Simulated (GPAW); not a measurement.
# Ba3TiO (model structure): convergence and level of theory in optics, part 2 of 2

Settings are changed, step by step, from a base run on Ba3TiO (model structure). The structure is a model built here, which may or may not match a known phase. It was built so: All Sn replaced by Ti and Sr replaced by Ba in the Pm-3m structure of Sr3SnO. The cell given below was relaxed beforehand with the unnamed code.

GPAW 26.7.0; DFT, PBE, plane-wave PAW (GPAW data sets), scalar-relativistic, RPA, optical limit.

So far. Step 2 (Ground state): There are states at the Fermi level within the smearing, so the occupations stay smeared and the carriers get a Drude term.

### Step 8. Coarser mesh, 4×4×4

The spectrum is a sum over the zone, so the mesh is the first thing to converge.

This step: DFT, PBE, plane-wave PAW (GPAW data sets), scalar-relativistic, bands at fixed density (GPAW 26.7.0).

File nscf.py:

```python
from ase.dft.bandgap import bandgap
from gpaw import GPAW, FermiDirac

calc = GPAW('gs.gpw').fixed_density(kpts={'size': (4, 4, 4), 'gamma': True}, nbands=54, convergence={'bands': 48},
                                    occupations=FermiDirac(0.05), txt='nscf.txt')
print('gap (eV)', bandgap(calc, output=None)[0])
print('direct gap (eV)', bandgap(calc, direct=True, output=None)[0])
calc.write('full.gpw', mode='all')
```

On the command line:

```sh
$ OMP_NUM_THREADS=1 python nscf.py
```

Numbers of over 12 decimals in the logs are rounded to 6 here.

The log of the run:

```text
Diagonalizing LCAO Hamiltonian
Converting LCAO to pw mode
convergence criteria:
- Maximum integral of absolute [eigenst]ate change: 4e-08 eV^2 / valence electron
maximum number of iterations: 150

SCF iterations
|iter     |      energy | eigst |  dens |
|iter:   1||             | +2.99 |       |
|iter:   2||             | +1.76 |       |
|iter:   3||             | +0.95 |       |
[...]
|iter:  11||             | -6.22 |       |
|iter:  12||             | -7.06 |       |
|iter:  13||             | -7.63c|       |
SCF steps: 13
  __  _  _
 | _ |_)|_||  |
 |__||  | ||/\| - 26.7.0

Versions:
  Python: 3.12.14
  ASE:    3.29.0
  Numpy:  2.5.5
  Scipy:  1.18.1
  Libxc:  7.0.0

Input parameters:
  mode=PW(ecut=500.0),
  convergence={'bands': 48},
  gpts=array([30, 30, 30]),
  kpts=MonkhorstPack(size=(4, 4, 4), gamma=True),
  maxiter=150,
  nbands=54,
  occupations=Occupations(name='fermi-dirac', width=0.05, fixmagmom=False),
  parallel={},
  xc=XC(name='PBE')

--- standard output ---
gap (eV) 0.0
direct gap (eV) 0.0
```

### Step 9. Dielectric function on the coarser mesh, 4×4×4

A change of the response mesh tests the sum over the zone.

This step: DFT, PBE, plane-wave PAW (GPAW data sets), scalar-relativistic, RPA, optical limit (GPAW 26.7.0).

File df.py:

```python
from gpaw.response.df import DielectricFunction

df = DielectricFunction('full.gpw', frequencies={'type': 'nonlinear', 'domega0': 0.03, 'omega2': 8},
                        ecut=50,
                        eta=0.15,
                        nbands=48,
                        rate=0.05,
                        txt='df.txt')
for direction in ['x']:
    df.get_dielectric_function(xc='RPA', direction=direction, filename=f'df_{direction}.csv')
```

On the command line:

```sh
$ OMP_NUM_THREADS=1 python df.py
```

The log of the run:

```text
Using integrator: PointIntegrator
NonLinearFrequencyDescriptor(from 0.000 to 67.765 eV, 502 points)
Nonperiodic BCs:  [False False False]
Using integrator: PointIntegrator
NonLinearFrequencyDescriptor(from 0.000 to 67.765 eV, 502 points)
Nonperiodic BCs:  [False False False]
Using integrator: PointIntegrator

Calculating chi0 body with:
    Ground state adapter containing:
    Number of spins: 1
    Number of kpoints: 64
    Number of irreducible kpoints: 10
    Number of completely occupied states: 21
    Number of partially occupied states: 29

[...]
Integral kind: spectral function wings

Calculating drude chi0 with:
    Number of frequency points:502
    Plasma frequency decay rate: 0.05 eV

    Ground state adapter containing:
    Number of spins: 1
    Number of kpoints: 64
    Number of irreducible kpoints: 10
    Number of completely occupied states: 21
    Number of partially occupied states: 29

Symmetries of q_c:
    Direct symmetries (Uq -> q): 48
    Indirect symmetries (TUq -> q): 0
In total 48 allowed symmetries.

10 groups of equivalent kpoints. 84.375% reduction.

Integral kind: intraband
Plasma frequency:
[[2.4-0.j 0. +0.j 0. +0.j]
 [0. +0.j 2.4-0.j 0. +0.j]
 [0. +0.j 0. +0.j 2.4-0.j]]
```

The sum runs over mesh points 0.29 Å⁻¹ apart with no interpolation, so peaks are partly noise of the mesh, and the Drude plasma energy, a sum over the Fermi surface, isn't converged.

The runs together. Table of Im ε by photon energy; read off at these points:

```
photon energy (eV)  base run  dielectric function on the coarser mesh, 4×4×4
               0.5      58.0                                            51.4
               1.0      27.2                                            25.6
               1.5      17.2                                            16.3
               2.0      7.51                                            8.40
               2.5      6.68                                            6.04
               3.0      3.90                                            3.69
               3.5      3.51                                            3.64
               4.0      2.85                                            3.00
               4.5      2.34                                            2.18
               5.0      2.83                                            2.53
               5.5      2.42                                            2.80
               6.0      2.19                                            2.29
               6.5      2.30                                            2.69
               7.0      1.65                                            2.00
               7.5      1.90                                            1.70
               8.0      1.83                                            1.21
               8.5      1.29                                            1.15
               9.0     0.841                                            1.14
               9.5     0.801                                           0.792
              10.0     0.624                                           0.732
```

### Step 10. Results

What this shows: The carriers' damping of 0.05 eV is typed, not computed; it shapes the response at the lowest energies. The run has no spin polarisation; magnetic order or correlation, untested here, could change the spectrum. Spin-orbit coupling is left out although heavy atoms are present. The curves end at 10 eV, about where the summed bands run out. In this version of GPAW the matrix elements of the optical limit are incomplete, which can lower ε − 1 by up to a tenth where first-row anions or d states rule, and shift it by more in d metals. GPAW's carrier term has the form −ωp²/(ω + i·rate)², which damps like twice the rate and fails at low energy, so the curves leave the lowest energies out. In the base run the sum runs over mesh points 0.19 Å⁻¹ apart with no interpolation, so peaks are partly noise of the mesh, and the Drude plasma energy, a sum over the Fermi surface, isn't converged.

[Machine, clock and banner lines and Python warnings are left out of the logs.]

[Logs are printed without paths, hosts, clocks, repeated set-up lines and the standing remarks that a program may print on its own settings, such as how far it seeks lower states.]

[Hosts, paths, dates, database ids (printed as entryN), source tags and the programs' standing remarks are cut or masked in the printed files.]
